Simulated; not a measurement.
# Charge state 0 of V_Zn-H2 in ZnO (P6_3mc)

How does the lattice of ZnO (P6_3mc) respond to V_Zn-H2 at charge 0, and which states lie at the filling edge? The model is a cell of 96 host atoms with 1 Zn taken out and 2 H put in.

Main program and level: unnamed code; plane-wave PAW DFT, PBE; relaxation and single points of a defect supercell.

## 1. Starting point

The cell holds 97 atoms: 47 Zn, 48 O and 2 H. Cell: a = 11.360 Å, b = 11.360 Å, c = 10.586 Å, α = 90.0°, β = 90.0°, γ = 120.0°. It derives from ZnO (space group P6_3mc). Nearest the centre at fractional (0.500, 0.333, 0.499): H96 at 0.98 Å, H97 at 0.98 Å, O12 at 2.00 Å, O82 at 2.00 Å, O57 at 2.00 Å, O66 at 2.01 Å, Zn3 at 3.25 Å, Zn15 at 3.25 Å.

The host's dielectric constants go in as inputs: (5.21, 5.21, 5.27) for the electrons alone, (10.55, 10.55, 11.59) with the ions, from a response run on this crystal (DFPT, PBE) at that run's own cell.

The cell's shortest repeat is 10.6 Å.

## 2. Relaxation, PBE

Random displacements of about 0.05 Å break the site symmetry at the start, so that the relaxation can reach a distorted minimum if there is one. Forces are taken at the zone centre alone.

File q0.relax_smeared/input.yaml:

```yaml
crystal:
  lattice:
    - [4.91902291, 2.83999914, 0.0]
    - [-4.91902286, 2.83999923, 0.0]
    - [0.0, 0.0, 5.29306949]
  atoms:
    - { symbol: Zn, position: [0.0, 0.33333333, 0.49844904] }
    - { symbol: Zn, position: [0.33333333, 0.0, 0.49844904] }
    - { symbol: Zn, position: [0.66666667, 0.66666667, 0.49844904] }
    - { symbol: Zn, position: [0.0, 0.66666667, 0.99844904] }
    - { symbol: Zn, position: [0.33333333, 0.33333333, 0.99844904] }
    - { symbol: Zn, position: [0.66666667, 0.0, 0.99844904] }
    - { symbol: O, position: [0.0, 0.66666667, 0.37755096] }
    - { symbol: O, position: [0.33333333, 0.33333333, 0.37755096] }
    - { symbol: O, position: [0.66666667, 0.0, 0.37755096] }
    - { symbol: O, position: [0.0, 0.33333333, 0.87755096] }
    - { symbol: O, position: [0.33333333, 0.0, 0.87755096] }
    - { symbol: O, position: [0.66666667, 0.66666667, 0.87755096] }
  supercell: [2, 2, 2]
  defects:
    - { vacancy: 51 }
    - { interstitial: { symbol: H, position: [0.417988, 0.333333, 0.46948] } }
    - { interstitial: { symbol: H, position: [0.5, 0.251321, 0.46948] } }
basis:
  ecutwfc: 420
  xc_grid: 2
hamiltonian:
  xc: pbe
kpoints:
  mp_grid: { grid: [1, 1, 1] }
scf:
  occupations: { method: fermi_dirac, width: 0.01 }
  max_iter: 80
output:
  forces: true
  charged_corrections:
    epsilon: [5.21, 5.21, 5.27]
    static_epsilon: [10.55, 10.55, 11.59]
    defect_position: [0.5, 0.333333, 0.499225]
relax:
  f_tol: 0.01
  max_steps: 80
  random_displacement: { amplitude: 0.05, seed: 5997 }
checkpoint:
  write: "../q0.relax_smeared.run"
  compress: false
  write_wavefunctions: true
  write_every: 100000
```

On the command line:

```sh
$ dft run input.yaml --threads 4 --pin off --max-ram 14131MiB --backend cpu --events-out ev --progress --plain --runs-dir out
```

Numbers of over 12 decimals in the logs are rounded to 6 here.

Log:

```text
[... repeated set-up lines and file paths are left out, and long positions are rounded to six places ...]
Engine: dft, aarch64-unknown-linux-gnu
Pseudopotentials: kind: paw
Pseudopotential: Zn, paw, valence charge 12, recommended cutoff 420 eV (normal), Zn.paw
Pseudopotential: O, paw, valence charge 6, recommended cutoff 420 eV (normal), O.paw
Pseudopotential: H, paw, valence charge 1, recommended cutoff 420 eV (normal), H.paw
Functional definition: PBE
  parameter kappa = 0.804
  parameter beta = 0.066725
  exchange = pbe_x(kappa = kappa, mu = beta*pi^2/3)
  correlation = pbe_c(beta = beta)
Crystal: 97 atoms, lattice volume = 1183.109 Å³
Basis set: ecut = 420 eV, 23045 PW (Γ), exchange–correlation on 160×160×144 points (8 copies of the dense FFT grid, shifted against one another)
Bands: 524, of which v1, the nominal top of the filled ones, is band 427 counted from 1 (426 counted from 0)
Symmetry: 1 space group operations
k-points: 1
Non-local potential: Zn, projectors of the file, l = 0: 2, l = 1: 2, l = 2: 3, l = 3: 1
Non-local potential: O, projectors of the file, l = 0: 2, l = 1: 2, l = 2: 1
Non-local potential: H, projectors of the file, l = 0: 2, l = 1: 1
PAW form: soft (Blöchl's): semilocal exchange-correlation on the pseudo side does not see the compensation charge
PAW one-centre angular grid: Zn, 590 points (default); XC on 64 Gauss nodes
PAW one-centre angular grid: O, 110 points (default); XC on 64 Gauss nodes
PAW one-centre angular grid: H, 110 points (default); XC on 64 Gauss nodes
Initial density: superposition of atomic densities (neutral atoms: chi_scale 0, normalization atom), corrected by the library's trained network
Initial wavefunctions: pseudopotential atomic-orbital guess
Functional: x = pbe(κ = 0.804, μ = 0.219515), c = pbe(β = 0.066725)
SCF iter   1: F=—  HF=-183278.023128 eV  |F-HF|=—  |Δ(HF+E_count)|=         —  Δρ=1.65e-3  dr2=6.14e-2  ethr=1.77e-3  ⟨swp⟩=6.0  Hψ=2177  notcnv=0  defer=3
preconditioner: auto → Resta (q_TF=auto, 2.584 Å⁻¹)  ε∞=7.4  [insulator: Δε(μ)=0.616 eV  Ē_g=12.444 eV  σ=0.010 eV  W_gap=1.00  n_scr=332 (ndim 8)  ℏωp=31.5 eV  f_vac=0.043  D(μ)=0.00/eV (n_scr^D=0)  ε∞_Penn≈7.4]
SCF iter   2: F=—  HF=-183278.022182 eV  |F-HF|=—  |Δ(HF+E_count)|=   9.46e-4  Δρ=8.38e-4  dr2=1.78e-2  ethr=7.19e-6  ⟨swp⟩=2.0  Hψ=1039  notcnv=0  defer=88
SCF iter   3: F=—  HF=-183278.021287 eV  |F-HF|=—  |Δ(HF+E_count)|=   8.94e-4  Δρ=4.25e-4  dr2=7.72e-3  ethr=2.09e-6  ⟨swp⟩=2.0  Hψ=872  notcnv=0  defer=88
SCF iter   4: F=—  HF=-183278.019961 eV  |F-HF|=—  |Δ(HF+E_count)|=   1.33e-3  Δρ=2.28e-4  dr2=6.09e-4  ethr=9.04e-7  ⟨swp⟩=2.0  Hψ=872  notcnv=0  defer=88
SCF iter   5: F=—  HF=-183278.021508 eV  |F-HF|=—  |Δ(HF+E_count)|=   1.55e-3  Δρ=1.19e-4  dr2=1.83e-4  ethr=7.13e-8  ⟨swp⟩=2.0  Hψ=863  notcnv=0  defer=88
SCF iter   6: F=—  HF=-183278.021521 eV  |F-HF|=—  |Δ(HF+E_count)|=   1.33e-5  Δρ=3.17e-5  dr2=1.17e-5  ethr=2.14e-8  ⟨swp⟩=2.0  Hψ=863  notcnv=0  defer=88
SCF iter   7: F=—  HF=-183278.021527 eV  |F-HF|=—  |Δ(HF+E_count)|=   6.14e-6  Δρ=2.53e-5  dr2=5.35e-6  ethr=2.93e-10  ⟨swp⟩=5.0  Hψ=2185  notcnv=0
SCF iter   8: F=-183278.021527 eV  HF=-183278.021527 eV  |F-HF|=5.03e-7  |Δ(HF+E_count)|=   2.81e-7  Δρ=6.82e-6  dr2=5.22e-7  ethr=2.93e-10  ⟨swp⟩=5.0  Hψ=2118  notcnv=0
SCF 1 converged in 8 iterations: F = -183278.021527 eV  dr2 = 5.22e-7
  greatest PAW one-centre occupation: 0.988 electrons in one spin orbital (limit 2), on the Zn atom at site 5 (counted from 0), in its partial waves of l = 2
relax step   1: F+E_penalty+E_count = -183278.02152727 eV  Δ(F+E_penalty+E_count) = +0.000e0 eV  max|allowed force component| = 2.162e0 eV/Å  Δτ_max = 0.0000 Å  (8 SCF iters, dr2 threshold 2.50e-6 eV, accepted)
[... the SCF cycles and remarks between the steps are left out from here to the last step ...]
relax step   2: F+E_penalty+E_count = -183279.25152792 eV  Δ(F+E_penalty+E_count) = -1.230e0 eV  max|allowed force component| = 9.724e-1 eV/Å  Δτ_max = 0.1973 Å  (7 SCF iters, dr2 threshold 1.00e-4 eV, accepted)
relax step   3: F+E_penalty+E_count = -183279.94737871 eV  Δ(F+E_penalty+E_count) = -6.959e-1 eV  max|allowed force component| = 3.367e-1 eV/Å  Δτ_max = 0.0913 Å  (7 SCF iters, dr2 threshold 5.91e-5 eV, accepted)
relax step   4: F+E_penalty+E_count = -183279.97869106 eV  Δ(F+E_penalty+E_count) = -3.131e-2 eV  max|allowed force component| = 7.598e-2 eV/Å  Δτ_max = 0.0371 Å  (6 SCF iters, dr2 threshold 1.36e-5 eV, accepted)
relax step   5: F+E_penalty+E_count = -183279.98045553 eV  Δ(F+E_penalty+E_count) = -1.764e-3 eV  max|allowed force component| = 1.281e-2 eV/Å  Δτ_max = 0.0164 Å  (7 SCF iters, dr2 threshold 3.61e-7 eV, accepted)
SCF iter   1: F=—  HF=-183279.978892 eV  |F-HF|=—  |Δ(HF+E_count)|=         —  Δρ=1.99e-4  dr2=1.59e-4  ethr=1.51e-7  ⟨swp⟩=5.0  Hψ=1289  notcnv=0  defer=88
SCF iter   2: F=—  HF=-183279.978848 eV  |F-HF|=—  |Δ(HF+E_count)|=   4.35e-5  Δρ=9.99e-5  dr2=3.98e-5  ethr=1.87e-8  ⟨swp⟩=2.0  Hψ=984  notcnv=0  defer=88
SCF iter   3: F=—  HF=-183279.980579 eV  |F-HF|=—  |Δ(HF+E_count)|=   1.73e-3  Δρ=3.54e-5  dr2=1.21e-5  ethr=4.66e-9  ⟨swp⟩=3.0  Hψ=864  notcnv=0  defer=88
SCF iter   4: F=—  HF=-183279.980578 eV  |F-HF|=—  |Δ(HF+E_count)|=   1.56e-6  Δρ=8.36e-6  dr2=9.11e-7  ethr=1.42e-9  ⟨swp⟩=2.0  Hψ=817  notcnv=0  defer=88
SCF iter   5: F=—  HF=-183279.980578 eV  |F-HF|=—  |Δ(HF+E_count)|=   2.40e-7  Δρ=4.45e-6  dr2=2.07e-7  ethr=1.07e-10  ⟨swp⟩=2.0  Hψ=863  notcnv=0  defer=88
SCF iter   6: F=-183279.980578 eV  HF=-183279.980578 eV  |F-HF|=2.12e-8  |Δ(HF+E_count)|=   4.25e-8  Δρ=1.62e-6  dr2=4.38e-8  ethr=1.17e-11  ⟨swp⟩=5.0  Hψ=1989  notcnv=0
SCF 6 converged in 6 iterations: F = -183279.980578 eV  dr2 = 4.38e-8
relax step   6: F+E_penalty+E_count = -183279.98057792 eV  Δ(F+E_penalty+E_count) = -1.224e-4 eV  max|allowed force component| = 7.437e-3 eV/Å  Δτ_max = 0.0031 Å  (6 SCF iters, accepted)
NSCF: frozen V_eff on 1 k-points
the band table was solved once a step of the walk had ended and its energy, with any forces and stress, was formed, with the checks that follow a solve (1770 applications of the Hamiltonian). They found nothing against the state; [...]
SCF converged after 6 iterations
Free energy (F): -183279.980578 eV
Harris-Foulkes:  -183279.980578 eV  (|F-HF|=2.12e-8)
Internal energy: -183279.980578 eV  (E = F + TS)
E sigma→0 (E₀):  -183279.980578 eV
Fermi energy:    6.986100 eV
--- Per-component energies (eV) ---
  E_band       = 1065.843012
  E_kinetic    = 14541.716882
  E_local      = -96979.915694  (includes V_loc(G=0)·N_el)
  E_nonlocal   = 31432.874090
  E_hartree    = 39849.181074
  E_xc         = -9943.649511
  E_vxc        = -6905.742912  (∫ρ·V_xc dr)
  E_paw        = -93709.189797  (= ΣΔE_a)
  E_vpaw       = -20721.544290  (= ΣTr[D̂ρ^β])
  E_aug_tail   = 0.098047  (compensation charges beyond the density's cutoff)
  E_ewald      = -68471.095669
  E_smearing   = -0.000000  (= −TS)
  E_closure    = 0.000000  (closes the sum)
  Σ components = -183279.980578   (vs F -183279.980578, Δ=0.00e0)
--- Forces (eV/Å), atoms counted from 1 ---
  atom   1  Zn    -0.00012746    -0.00038041     0.00009353
  atom   2  Zn    -0.00004032    -0.00124028    -0.00013384
  atom   3  Zn    -0.00012956    -0.00017841     0.00328910
  [... 8 atoms left out ...]
  atom  12  O     -0.00002042    -0.00300195    -0.00085345
  [... 2 atoms left out ...]
  atom  15  Zn     0.00097983     0.00063842     0.00021073
  [... 41 atoms left out ...]
  atom  57  O     -0.00140474    -0.00202905    -0.00005076
  [... 8 atoms left out ...]
  atom  66  O      0.00009080     0.00049828     0.00099492
  [... 6 atoms left out ...]
  atom  73  Zn    -0.00016855     0.00108610     0.00190288
  [... 8 atoms left out ...]
  atom  82  O     -0.00017785     0.00311576    -0.00255648
  [... 2 atoms left out ...]
  atom  85  Zn    -0.00009352    -0.00176346     0.00159775
  [... 10 atoms left out ...]
  atom  96  H     -0.00613893    -0.00048334     0.00004739
  atom  97  H      0.00743718    -0.00206391     0.00018333
  max |Σ_I F_I| component: 2.25e-4 eV/Å
--- Band table (eV) ---
  k-point 0: bands = ["-12.7790", "-12.6683", "-11.1976", "-10.9130", [... 516 left out ...] "15.9482", "15.9764", "15.9838", "16.0049"]
--- Relaxed structure (6 steps of the walk, 6 accepted, 0 SCFs on fresh bases) ---
  F+E_penalty+E_count = -183279.98057792 eV   max|allowed force component| = 7.437e-3 eV/Å
  atoms:
    - { symbol: Zn, position: [4.640646446626984e-5, 0.166697, 0.249392] }
    - { symbol: Zn, position: [0.166539, -0.000312, 0.248647] }
    - { symbol: Zn, position: [0.335983, 0.335018, 0.240595] }
    [... 8 atoms left out ...]
    - { symbol: O, position: [0.330305, 0.337377, 0.437748] }
    [... 2 atoms left out ...]
    - { symbol: Zn, position: [0.336813, 0.333219, 0.747825] }
    [... 41 atoms left out ...]
    - { symbol: O, position: [0.504250, 0.163489, 0.437700] }
    [... 8 atoms left out ...]
    - { symbol: O, position: [0.496047, 0.329212, 0.688802] }
    [... 6 atoms left out ...]
    - { symbol: Zn, position: [0.666813, 0.499957, 0.252678] }
    [... 8 atoms left out ...]
    - { symbol: O, position: [0.664110, 0.497251, 0.436125] }
    [... 2 atoms left out ...]
    - { symbol: Zn, position: [0.660064, 0.493216, 0.740666] }
    [... 10 atoms left out ...]
    - { symbol: H, position: [0.415932, 0.350892, 0.473570] }
    - { symbol: H, position: [0.517827, 0.249182, 0.473424] }
```

Elapsed: 2 min, on 4 threads of Arm Neoverse V2, shared host; peak memory 2.1 GiB; 7.6 min of CPU time.

Step by step:

| step | energy less that of the first step (eV) | largest force component (eV/Å) |
| --- | --- | --- |
| 1 | 0.0000 | 2.1622 |
| 2 | -1.2300 | 0.9724 |
| 3 | -1.9259 | 0.3367 |
| 4 | -1.9572 | 0.0760 |
| 5 | -1.9589 | 0.0128 |
| 6 | -1.9591 | 0.0074 |

The atoms that moved most (Å, from the sites as typed, ahead of the random displacement, the mean shift of all atoms taken out):

| atom | dx | dy | dz | length |
| --- | --- | --- | --- | --- |
| H97 | 0.195 | 0.088 | 0.044 | 0.218 |
| H96 | -0.195 | 0.087 | 0.046 | 0.218 |
| Zn30 | -0.109 | 0.063 | 0.042 | 0.132 |
| Zn52 | 0.108 | 0.063 | 0.042 | 0.132 |
| Zn85 | 0.000 | -0.077 | -0.088 | 0.117 |
| Zn49 | -0.007 | 0.024 | -0.089 | 0.093 |
| Zn3 | 0.008 | 0.024 | -0.089 | 0.092 |
| Zn76 | 0.060 | -0.052 | -0.016 | 0.081 |

The largest force component ends at 0.0074 eV/Å, within the tolerance of 0.01 eV/Å. The energy fell by 1.96 eV, counted from the randomly displaced start.

The atoms nearest to the centre after the run:

| atom | distance (Å) |
| --- | --- |
| H96 | 1.103 |
| H97 | 1.106 |
| O82 | 1.979 |
| O66 | 2.007 |
| O12 | 2.057 |
| O57 | 2.060 |
| Zn85 | 3.136 |
| Zn76 | 3.205 |
| Zn77 | 3.207 |
| Zn15 | 3.219 |
| Zn60 | 3.220 |
| Zn73 | 3.225 |

Neighbours of the added atoms: H96: O12 0.98, H97 2.00, Zn30 2.45 Å; H97: O57 0.98, H96 2.00, Zn52 2.45 Å.

(Continued in part 2 of 2.)

[Logs are printed without paths, hosts, clocks, repeated set-up lines and the standing remarks that a program may print on its own settings, such as how far it seeks lower states.]

[Hosts, paths, dates, database ids (printed as entryN), source tags and the programs' standing remarks are cut or masked in the printed files.]

[A defect's name tells the site on which it was built; relaxed atoms can leave that site.]

[For some hosts the program warned that the k-mesh of the response run may be too coarse for force constants and the static dielectric constant; such warnings are not shown here.]
